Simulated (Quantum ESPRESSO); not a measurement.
# Core-hole calculation of the P K edge in RbPO3 (Cmcm)

Aim: the near-edge shape at the P K edge of RbPO3 (Cmcm), and what the core hole does to it.

Program: Quantum ESPRESSO 7.5. Level of theory: X-ray absorption near-edge structure, plane-wave PAW PBEsol, one-electron final states by a Lanczos continued fraction. Results are calculated unless marked as measured.

### Step 1. Starting point

It takes space group Cmcm (No. 63, orthorhombic). Conventional cell: a = 6.074 Å, b = 13.382 Å, c = 4.863 Å, α = 90.00°, β = 90.00°, γ = 90.00°. Nearest to Rb lie 6 O at 3.00 to 3.09 Å. Nearest to P lie 4 O at 1.50 to 1.60 Å. Nearest to O lie 2 P at 1.60 Å. O has 1 P at 1.50 Å and 3 Rb at 3.00 to 3.09 Å nearest. Farther neighbours and most contacts between anions are not listed.

### Step 2. Ground state of the crystal

A plain self-consistent run shows whether there is a gap, which decides the set-up of the core-hole run.

The input, scf.in:

```
&control
   calculation='scf', prefix='x', pseudo_dir='../pp', outdir='tmp', tprnfor=.true.
/
&system
   ibrav=0, nat=10, ntyp=4, nbnd=39
   ecutwfc=47, ecutrho=360
   occupations='smearing', smearing='mv', degauss=0.015
/
&electrons
   conv_thr=1.0e-07, electron_maxstep=120
   mixing_beta=0.5
/
ATOMIC_SPECIES
Rb 1.0 Rb.pbesol-spn-kjpaw.UPF
P3 1.0 P.pbesol-nl-kjpaw.UPF
P 1.0 P.pbesol-nl-kjpaw.UPF
O 1.0 O.pbesol-n-kjpaw.UPF
CELL_PARAMETERS angstrom
  3.03688200 -6.69123400 0.00000000
  3.03688200 6.69123400 0.00000000
  0.00000000 0.00000000 4.86253100
ATOMIC_POSITIONS crystal
Rb   0.65611600 0.34388400 0.75000000
Rb   0.34388400 0.65611600 0.25000000
P3   0.92239700 0.07760300 0.75000000
P    0.07760300 0.92239700 0.25000000
O    0.00000000 0.00000000 0.00000000
O    0.00000000 0.00000000 0.50000000
O    0.34767100 0.07888400 0.25000000
O    0.92111600 0.65232900 0.25000000
O    0.65232900 0.92111600 0.75000000
O    0.07888400 0.34767100 0.75000000
K_POINTS automatic
5 5 6 0 0 0
```

The input, Rb.pbesol-spn-kjpaw.ld1.in:

```
&input
   title='Rb', zed=37., rel=1, iswitch=3, dft='PBESOL',
   config='[Kr] 5s1 5p0 4d-1'
/
&inputp
   file_pseudopw='Rb.pbesol-spn-kjpaw.UPF', author='',
   lpaw=.true.,
   pseudotype=3,
   lloc=-1,
   rcloc=1.5,
   which_augfun='PSQ',
   rmatch_augfun_nc=.true.,
   nlcc=.true.,
   new_core_ps=.true.,
   rcore=1.2,
   tm=.true.,
   lgipaw_reconstruction=.true., use_paw_as_gipaw=.true.
/
6
4S  1  0  2.00  0.00  1.30  1.50  0.0
5S  2  0  1.00  0.00  1.30  1.50  0.0
4P  2  1  6.00  0.00  1.40  1.60  0.0
5P  3  1  0.00  0.00  1.40  1.60  0.0
4D  3  2  0.00  0.05  1.20  1.80  0.0
4D  3  2  0.00  1.00  1.20  1.80  0.0
```

The input, P.pbesol-nl-kjpaw.ld1.in:

```
&input
   title='P', zed=15., rel=1, iswitch=3, dft='PBESOL',
   config='[Ne] 3s2 3p3 3d-1'
/
&inputp
   file_pseudopw='P.pbesol-nl-kjpaw.UPF', author='',
   lpaw=.true.,
   pseudotype=3,
   lloc=2,
   which_augfun='PSQ',
   rmatch_augfun_nc=.true.,
   nlcc=.true.,
   new_core_ps=.true.,
   rcore=1.5,
   tm=.true.,
   lgipaw_reconstruction=.true., use_paw_as_gipaw=.true.
/
5
3S  1  0  2.00  0.00  1.50  1.80  0.0
3S  1  0  0.00  6.00  1.50  1.80  0.0
3P  2  1  3.00  0.00  1.50  1.80  0.0
3P  2  1  0.00  3.00  1.50  1.80  0.0
3D  3  2  0.00  1.50  1.70  1.70  0.0
```

The input, O.pbesol-n-kjpaw.ld1.in:

```
&input
   title='O', zed=8., rel=1, iswitch=3, dft='PBESOL',
   config='[He] 2s2 2p4'
/
&inputp
   file_pseudopw='O.pbesol-n-kjpaw.UPF', author='',
   lpaw=.true.,
   pseudotype=3,
   lloc=-1,
   rcloc=1.1,
   which_augfun='PSQ',
   rmatch_augfun_nc=.true.,
   nlcc=.true.,
   new_core_ps=.true.,
   rcore=0.7,
   tm=.true.,
   lgipaw_reconstruction=.true., use_paw_as_gipaw=.true.
/
4
2S  1  0  2.00  0.00  1.00  1.30  0.0
2S  1  0  0.00  1.00  1.00  1.30  0.0
2P  2  1  4.00  0.00  0.90  1.35  0.0
2P  2  1  0.00  0.05  0.90  1.35  0.0
```

Started as:

```console
OMP_NUM_THREADS=1 mpirun --oversubscribe --bind-to none -np 4 pw.x -nk 4 -in scf.in > scf.out
```

What it wrote:

```text
     [... banner and references ...]
using ibrav=0 with symmetry is DISCOURAGED, use correct ibrav instead

     G-vector sticks info
     --------------------

     Using Slab Decomposition

     bravais-lattice index     =            0
     lattice parameter (alat)  =      13.8860  a.u.
     unit-cell volume          =    1333.5924 (a.u.)^3
     number of atoms/cell      =           10
     number of atomic types    =            4
     number of electrons       =        64.00
     number of Kohn-Sham states=           39
     kinetic-energy cutoff     =      47.0000  Ry
     charge density cutoff     =     360.0000  Ry
     scf convergence threshold =      1.0E-07
     mixing beta               =       0.5000
     number of iterations used =            8  plain     mixing
     Exchange-correlation= SLA  PW   PSX  PSC
                           (   1   4  10   8   0   0   0)

     celldm(1)=  13.885985  celldm(2)=   0.000000  celldm(3)=   0.000000
     celldm(4)=   0.000000  celldm(5)=   0.000000  celldm(6)=   0.000000

     crystal axes: (cart. coord. in units of alat)
               a(1) = (   0.413285  -0.910602   0.000000 )
               a(2) = (   0.413285   0.910602   0.000000 )
               a(3) = (   0.000000   0.000000   0.661736 )

     reciprocal axes: (cart. coord. in units 2 pi/alat)
               b(1) = (  1.209818 -0.549088  0.000000 )
               b(2) = (  1.209818  0.549088 -0.000000 )
               b(3) = ( -0.000000  0.000000  1.511177 )

     PseudoPot. #1 for Rb:     Pseudo is Projector augmented-wave + core cor, Zval =  9.0

     ../pp/P.pbesol-nl-kjpaw.UPF
     Pseudo is Projector augmented-wave + core cor, Zval =  5.0
     Shape of augmentation charge: PSQ
     Using radial grid of 1147 points,  4 beta functions with:
                l(1) =   0
                l(2) =   0
                l(3) =   1
                l(4) =   1
     Q(r) pseudized with 0 coefficients

     ../pp/P.pbesol-nl-kjpaw.UPF
     Pseudo is Projector augmented-wave + core cor, Zval =  5.0
     Shape of augmentation charge: PSQ
     Using radial grid of 1147 points,  4 beta functions with:
                l(1) =   0
[...]
Q(r) pseudized with 0 coefficients

     ../pp/O.pbesol-n-kjpaw.UPF
     Pseudo is Projector augmented-wave + core cor, Zval =  6.0
     Shape of augmentation charge: PSQ
     Using radial grid of 1095 points,  4 beta functions with:
[...]
l(2) =   0
                l(3) =   1
                l(4) =   1
     Q(r) pseudized with 0 coefficients

     atomic species   valence    mass     pseudopotential
     Rb                9.00     1.00000     Rb( 1.00)
     P3                5.00     1.00000     P ( 1.00)
     P                 5.00     1.00000     P ( 1.00)
     O                 6.00     1.00000     O ( 1.00)

      4 Sym. Ops. (no inversion) found ( 2 have fractional translation)

   Cartesian axes

     site n.     atom                  positions (alat units)
         1        Rb     tau(   1) = (   0.4132854  -0.2843189   0.4963018  )
         2        Rb     tau(   2) = (   0.4132854   0.2843189   0.1654339  )
         3        P3     tau(   3) = (   0.4132854  -0.7692707   0.4963018  )
         4        P      tau(   4) = (   0.4132854   0.7692707   0.1654339  )
         5        O      tau(   5) = (   0.0000000   0.0000000   0.0000000  )
         6        O      tau(   6) = (   0.0000000   0.0000000   0.3308678  )
         7        O      tau(   7) = (   0.1762890  -0.2447579   0.1654339  )
         8        O      tau(   8) = (   0.6502819  -0.2447579   0.1654339  )
         9        O      tau(   9) = (   0.6502819   0.2447579   0.4963018  )
        10        O      tau(  10) = (   0.1762890   0.2447579   0.4963018  )

     number of k points=    36  Marzari-Vanderbilt smearing, width (Ry)=  0.0150
                       cart. coord. in units 2pi/alat
[...]
total energy              =    -827.16293037 Ry
     estimated scf accuracy    <       2.99267489 Ry

     iteration #  2     ecut=    47.00 Ry     beta= 0.50
     Davidson diagonalization with overlap
     ethr =  4.68E-03,  avg # of iterations =  4.6

     total energy              =    -828.51915815 Ry
     estimated scf accuracy    <       0.98026042 Ry

     iteration #  3     ecut=    47.00 Ry     beta= 0.50
     Davidson diagonalization with overlap
     ethr =  1.53E-03,  avg # of iterations =  2.1

     total energy              =    -828.65706066 Ry
     estimated scf accuracy    <       0.15097571 Ry

     iteration #  4     ecut=    47.00 Ry     beta= 0.50
     Davidson diagonalization with overlap
     ethr =  2.36E-04,  avg # of iterations =  9.9

     total energy              =    -828.73040532 Ry
     estimated scf accuracy    <       0.02706883 Ry

     iteration #  5     ecut=    47.00 Ry     beta= 0.50
     Davidson diagonalization with overlap
     c_bands:  1 eigenvalues not converged
     c_bands:  1 eigenvalues not converged
     c_bands:  1 eigenvalues not converged
     c_bands:  1 eigenvalues not converged
     ethr =  4.23E-05,  avg # of iterations = 14.9

     total energy              =    -828.73868311 Ry
     estimated scf accuracy    <       0.03673743 Ry

[...]
c_bands:  1 eigenvalues not converged
     c_bands:  1 eigenvalues not converged
[...]
c_bands:  1 eigenvalues not converged
     c_bands:  1 eigenvalues not converged
     c_bands:  1 eigenvalues not converged
[...]
c_bands:  1 eigenvalues not converged
[...]
total energy              =    -828.74284327 Ry
[...]
iteration # 16     ecut=    47.00 Ry     beta= 0.50
     Davidson diagonalization with overlap
     ethr =  1.47E-09,  avg # of iterations =  4.7

     total energy              =    -828.74284391 Ry
     estimated scf accuracy    <       0.00000025 Ry

     iteration # 17     ecut=    47.00 Ry     beta= 0.50
     Davidson diagonalization with overlap
     ethr =  3.87E-10,  avg # of iterations =  2.7

     total energy              =    -828.74284383 Ry
     estimated scf accuracy    <       0.00000031 Ry

     iteration # 18     ecut=    47.00 Ry     beta= 0.50
     Davidson diagonalization with overlap
     ethr =  3.87E-10,  avg # of iterations =  2.0

     End of self-consistent calculation

          k = 0.0000 0.0000 0.0000 (  7235 PWs)   bands (ev):

   -22.3098 -22.2929 -19.6804 -17.2010 -17.0834 -15.9172 -15.3524 -15.3244
    -9.8204  -6.6221  -6.5603  -6.4575  -6.4016  -6.3881  -6.3867  -6.2527
    -3.5834  -3.3190  -3.2694  -1.7803  -1.4477  -1.4080  -0.3277  -0.3252
    -0.3059  -0.2962   0.2656   0.6426   1.3105   1.3187   1.5331   1.8668
     6.3709   8.6238   8.9144   9.0450   9.7351   9.9341  10.1041

     [... bands of 35 further k-points ...]

     the Fermi energy is     3.6894 ev

!    total energy              =    -828.74284380 Ry
     total all-electron energy =    -14184.522518 Ry
     estimated scf accuracy    <       0.00000007 Ry
     smearing contrib. (-TS)   =       0.00000000 Ry
     internal energy E=F+TS    =    -828.74284380 Ry

     The total energy is F=E-TS. E is the sum of the following terms:
     one-electron contribution =    -183.11585987 Ry
     hartree contribution      =     122.35151872 Ry
     xc contribution           =     -92.19843985 Ry
     ewald contribution        =    -182.27180745 Ry
     one-center paw contrib.   =    -493.50825534 Ry

     convergence has been achieved in  18 iterations

     Forces acting on atoms (cartesian axes, Ry/au):

     atom    1 type  1   force =     0.00000000   -0.00415975    0.00000000
     atom    2 type  1   force =     0.00000000    0.00416004    0.00000000
     atom    3 type  2   force =     0.00000000   -0.00313843    0.00000000
     atom    4 type  3   force =     0.00000000    0.00313828    0.00000000
     atom    5 type  4   force =     0.00000000   -0.00000047   -0.00000071
     atom    6 type  4   force =     0.00000000   -0.00000047    0.00000071
     atom    7 type  4   force =     0.00513773   -0.00450590   -0.00000000
     atom    8 type  4   force =    -0.00513773   -0.00450590    0.00000000
     atom    9 type  4   force =    -0.00513885    0.00450630    0.00000000
     atom   10 type  4   force =     0.00513885    0.00450630    0.00000000

     Total force =     0.015529     Total SCF correction =     0.000630

     XML data file, charge density, pseudopotentials, collected wavefunctions

=------------------------------------------------------------------------------=
   JOB DONE.
=------------------------------------------------------------------------------=
```

The job ended after 64 s (4 MPI ranks of AMD EPYC 9R45, shared host; peak memory 0.32 GiB).

Absorbing atoms carry a label of their own (element plus a letter or digit), as the spectrum program needs them as separate species.

The mesh shows a gap of 4.50 eV, so the hole is first treated in a charged cell, without the excited electron.

### Step 3. Spectrum without a core hole, P atom 3

Without a hole the spectrum is the empty density of states of the right symmetry on the absorber, weighted by matrix elements. It needs only the small cell and serves as the baseline.

The absorber has 2 O at 1.50 Å and 2 O at 1.60 Å (distorted tetrahedral, site symmetry m2m).

The input, xspectra.in:

```
&input_xspectra
   calculation='xanes_dipole', edge='K'
   prefix='x', outdir='tmp', xiabs=2, xe0=4.1189
   xonly_plot=.false., x_save_file='xanes.sav'
   xniter=3000, xcheck_conv=20, xerror=0.005
   xcoordcrys=.false., xepsilon(1)=1, xepsilon(2)=0, xepsilon(3)=0
/
&plot
   xnepoint=413, xemin=-10, xemax=45, terminator=.true., cut_occ_states=.true.
   xgamma=0.4
/
&pseudos
   filecore='../P.wfc'
/
&cut_occ
   cut_desmooth=0.1, cut_stepl=0.05, cut_stepu=0.05, cut_ierror=1e-5
/
4 4 5 0 0 0
```

Started as:

```console
OMP_NUM_THREADS=1 mpirun --oversubscribe --bind-to none -np 4 xspectra.x -nk 4 -in xspectra.in > xspectra.out
```

What it wrote:

```text
     [... banner and references ...]
Reading input_file

     calculation: xanes_dipole

     xepsilon  [cartesian coordinates]:   1.000000   0.000000   0.000000

     xonly_plot: FALSE
        => complete calculation: Lanczos + spectrum plot

     filecore (core-wavefunction file): ../P.wfc

     main plot parameters:
        cut_occ_states: TRUE
        gamma_mode:  constant
        -> using xgamma [eV]:  0.40
        xemin [eV]: -10.00
        xemax [eV]:  45.00
        xnepoint:  413
        xe0 [eV]:   4.118900 (energy zero read in input file)

[...]
Results of STEP 1 successfully written in x_save_file
     x_save_file name:
     ->  xanes.sav
     x_save_file version:  2

     ... End STEP 1 ...

     ... Begin STEP 2 ...

     The spectrum is calculated using the following parameters:
        xe0 [eV]:    4.1189
        the occupied states are elimintate from the spectrum
        xemin [eV]: -10.00
        xemax [eV]:  45.00
        xnepoint:  413
        constant broadening parameter [eV]:    0.400
        Core level energy [eV]:  -2146.
         (from electron binding energy of neutral atoms in X-ray data booklet)

     Cross-section successfully written in xanes.dat

     ... End STEP 2 ...

                                END JOB XSpectra
```

Run time: 100 s. Hardware: 4 MPI ranks; peak memory 0.24 GiB; 6.6 min of CPU time.

The P K spectrum, P atom 3, no core hole (energy from the lowest empty level; intensity scaled to a mean of 1 over the first 20 eV; the points at xe0, where the cut of filled states can leave a spike, are interpolated; polarised curves are means over the symmetry-equivalent atoms):

```csv
E (eV),isotropic,ε ∥ x,ε ∥ y,ε ∥ z
-2.0,0.04,0.02,0.04,0.05
-1.5,0.05,0.03,0.05,0.06
-1.0,0.05,0.03,0.06,0.07
-0.5,0.07,0.04,0.07,0.09
0.0,0.08,0.04,0.10,0.11
0.5,0.11,0.05,0.14,0.15
1.0,0.17,0.07,0.22,0.22
1.5,0.29,0.10,0.42,0.36
2.0,0.58,0.15,0.95,0.65
2.5,0.99,0.28,1.39,1.32
3.0,1.45,0.46,1.35,2.53
3.5,2.05,0.80,1.09,4.25
4.0,1.65,0.96,1.48,2.50
4.5,1.54,0.88,1.83,1.92
5.0,1.66,0.79,2.09,2.10
5.5,1.45,0.88,1.34,2.14
6.0,1.43,1.10,1.32,1.86
6.5,1.42,1.37,1.62,1.27
7.0,1.36,1.26,1.80,1.03
7.5,1.22,1.28,1.44,0.93
8.0,1.10,1.19,1.34,0.78
8.5,1.12,1.53,1.18,0.64
9.0,1.01,1.33,1.17,0.55
9.5,0.86,0.90,1.09,0.59
10.0,0.76,0.66,0.86,0.76
10.5,0.74,0.57,0.72,0.92
11.0,0.81,0.67,0.80,0.95
11.5,0.91,0.88,0.83,1.02
12.0,1.00,0.97,0.84,1.21
12.5,1.03,0.78,0.89,1.43
13.0,0.93,0.65,0.81,1.32
13.5,0.89,0.76,0.79,1.11
14.0,0.98,0.91,0.93,1.10
14.5,0.97,0.91,0.99,1.01
15.0,0.92,0.95,1.07,0.74
15.5,0.98,1.17,1.13,0.63
16.0,0.96,1.44,0.86,0.59
16.5,0.99,1.52,0.76,0.69
17.0,1.00,1.43,0.78,0.80
17.5,0.88,1.19,0.72,0.73
18.0,0.83,0.97,0.76,0.75
18.5,0.86,0.84,0.86,0.88
19.0,0.86,0.71,1.00,0.86
19.5,0.85,0.71,1.04,0.79
20.0,0.87,0.83,1.02,0.77
20.5,0.84,0.75,1.05,0.72
21.0,0.88,0.81,1.02,0.80
21.5,0.88,0.90,0.93,0.81
22.0,0.84,0.89,0.83,0.80
22.5,0.90,1.08,0.82,0.79
23.0,0.97,1.32,0.80,0.80
23.5,1.01,1.35,0.84,0.84
24.0,1.08,1.41,0.98,0.86
24.5,1.23,1.66,1.04,0.99
25.0,1.22,1.69,0.98,0.99
25.5,1.05,1.30,1.02,0.83
26.0,0.98,1.16,1.02,0.78
26.5,0.99,1.25,0.96,0.77
27.0,0.95,1.28,0.90,0.66
27.5,0.92,1.16,0.92,0.69
28.0,0.99,1.10,1.07,0.79
28.5,0.95,1.11,0.98,0.76
29.0,0.87,1.04,0.86,0.72
29.5,0.79,0.90,0.83,0.65
30.0,0.79,0.94,0.82,0.60
30.5,0.83,1.02,0.87,0.61
31.0,0.77,0.92,0.83,0.58
31.5,0.75,0.83,0.79,0.63
32.0,0.69,0.74,0.71,0.63
```

Main maxima below 24 eV (height): 3.5 eV (2.05), 5.0 eV (1.68), 12.4 eV (1.04), 14.2 eV (1.01), 17.0 eV (1.01) and 21.3 eV (0.89). A K edge sees empty p states on the absorber.

### Step 4. Another broadening

The final state's lifetime shortens with energy, so measured features broaden above the edge; the saved Lanczos coefficients are redrawn with a width that grows.

The input, xspectra_plot.in:

```
&input_xspectra
   calculation='xanes_dipole', edge='K'
   prefix='x', outdir='tmp', xiabs=2, xe0=4.1189
   xonly_plot=.true., x_save_file='xanes.sav'
   xniter=3000, xcheck_conv=20, xerror=0.005
   xcoordcrys=.false., xepsilon(1)=1, xepsilon(2)=0, xepsilon(3)=0
/
&plot
   xnepoint=413, xemin=-10, xemax=45, terminator=.true., cut_occ_states=.true.
   gamma_mode='variable', gamma_energy(1)=4, gamma_energy(2)=25, gamma_value(1)=0.3, gamma_value(2)=2.5
/
&pseudos
   filecore='../P.wfc'
/
&cut_occ
   cut_desmooth=0.1, cut_stepl=0.05, cut_stepu=0.05, cut_ierror=1e-5
/
4 4 5 0 0 0
```

Started as:

```console
OMP_NUM_THREADS=1 xspectra.x -in xspectra_plot.in > xspectra_plot.out
```

What it wrote:

```text
     [... banner and references ...]
Reading input_file
     -------------------------------------------------------------------------

     calculation: xanes_dipole

     xonly_plot: TRUE
        => only the spectrum plot

     main plot parameters:
        cut_occ_states: TRUE
        gamma_mode:  variable
        -> first, constant up to point ( 4.00, 0.30) [eV]
        -> then, linear up to point (25.00, 2.50) [eV]
        -> finally, constant up to xemax
        xemin [eV]: -10.00
        xemax [eV]:  45.00
        xnepoint:  413
[...]
xemin [eV]: -10.00
        xemax [eV]:  45.00
        xnepoint:  413
        energy-dependent broadening parameter:
         -> first, constant up to point ( 4.00, 0.30) [eV]
         -> then, linear up to point (25.00, 2.50) [eV]
         -> finally, constant up to xemax
        Core level energy [eV]:  -2146.
         (from electron binding energy of neutral atoms in X-ray data booklet)

     Cross-section successfully written in xanes.dat

     -------------------------------------------------------------------------
                                END JOB XSpectra
     -------------------------------------------------------------------------
[key lines of the parts left out:]
Fermi level [eV]:   1.8668
```

The job ended after 3.8 s (1 MPI rank; peak memory 0.05 GiB).

With a Lorentzian half width 0.3 eV up to 4 eV, rising linearly to 2.5 eV at 25 eV (counted from xe0, 2.3 eV below the zero used here), the maxima are 3.5 eV (1.95) and 12.4 eV (0.95).

(Part 1 of 4 ends here.)

[Banner, clock and machine lines of the logs are left out without a mark of their own.]

[Logs are printed without paths, hosts, clocks, repeated set-up lines and the standing remarks that a program may print on its own settings, such as how far it seeks lower states.]

[Hosts, paths, dates, database ids (printed as entryN), source tags and the programs' standing remarks are cut or masked in the printed files.]

[Lists of maxima count a maximum above −3 eV only where it reaches 4 % of the highest in the window and stands out from its surroundings by 2 % of it (1.5 % where it reaches 55 %); shoulders and weaker maxima are passed over, and of the rest the first, up to two pre-edge ones and the few strongest are named.]
